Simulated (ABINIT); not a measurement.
Related calculations, starting from LiCl (Fm-3m).

The database entry behind the starting cell differs from later determinations by our own check (0.1 to 0.3 % short, probably kX units), so it need not match the best structure at ambient conditions.

```xyz
2
Lattice="0.0000 2.5648 2.5648 2.5648 0.0000 2.5648 2.5648 2.5648 0.0000" Properties=species:S:1:pos:R:3 pbc="T T T"
Li    0.0000    0.0000    0.0000
Cl    2.5648    2.5648    2.5648
```

The cell and positions come from the Crystallography Open Database and are kept as given unless a step says otherwise.

Binding of the lowest exciton below the direct gap on several meshes. The term is the screened Coulomb energy of one cell of the mesh. Program: ABINIT 10.8.3.

```tsv
run	mesh cell's Coulomb term (eV)	binding (eV)
12×12×12	0.3459	0.566
10×10×10	0.4151	0.586
8×8×8	0.5189	0.643
4×4×4	1.038	1.082
```

Q: Fit the values against the mesh cell's Coulomb term by a straight line and predict the withheld run, 6×6×6 (mesh cell's Coulomb term = 0.6918). How good is the prediction?

Least squares: the means are x = 0.5794 and y = 0.720 eV; Σ(x − x̄)(y − ȳ) = 0.2287 and Σ(x − x̄)² = 0.2953, so the slope is 0.7745.

binding: 0.271 +0.7745 x eV, with an r.m.s. residual of 0.021 eV. It predicts 0.807 eV; the run gave 0.781 eV, a miss of −0.026 eV, 5 % of the range of the series. The prediction is good.

With all rows in place the slope between neighbours lies between +0.2888 and +0.8729, so the series is no line and its intercept is not to be trusted; the two rows nearest to it give 0.466 eV.

Limits: not at the basis limit; coarse k mesh.

Measured cost of this study's runs, whether or not they are used above (ABINIT, LDA, LiCl, 2 atoms, cutoff 33 Ha), all on 4 MPI ranks of Arm Neoverse V2, shared host:

| run | k-mesh | bands | empty bands | screening cutoff | wall time |
| --- | --- | --- | --- | --- | --- |
| SCF | 8×8×8 | – | – | – | 4.9 s |
| states at fixed density | 4×4×4 | 89 | – | – | 15 s |
| BSE | 4×4×4 | 6 | 1 | 3 Ha | 2.1 s |
| states at fixed density | 6×6×6 | 17 | – | – | 2.9 s |
| BSE | 6×6×6 | 6 | 1 | 3 Ha | 7.4 s |
| states at fixed density | 8×8×8 | 17 | – | – | 4.2 s |
| BSE | 8×8×8 | 6 | 1 | 3 Ha | 40 s |
| states at fixed density | 10×10×10 | 17 | – | – | 5.7 s |
| BSE | 10×10×10 | 6 | 1 | 3 Ha | 3.2 min |
| states at fixed density | 12×12×12 | 17 | – | – | 7.9 s |
| BSE | 12×12×12 | 6 | 1 | 3 Ha | 13 min |

Each time is that of one step. Some steps read the files of earlier runs, which need not all be listed here.

[Paths, hosts, dates, memory and timing lines, banners, echoed tables and standing remarks are left out of the program output.]

[Logs are printed without paths, hosts, clocks, repeated set-up lines and the standing remarks that a program may print on its own settings, such as how far it seeks lower states.]

[Runs of the session that timed out or met a known fault of the program may be left out.]

[Hosts, paths, dates, database ids (printed as entryN), source tags and the programs' standing remarks are cut or masked in the printed files.]

[G0W0 gaps are taken among the corrected bands and points alone; a level outside them can change the order at an edge.]

[Where the unnamed code stands beside ABINIT at settings called matched, ABINIT's density can come from a denser mesh and the files from another edition; pairs whose starting gaps differed by over 0.03 eV were left out, so agreement reads better than it is.]
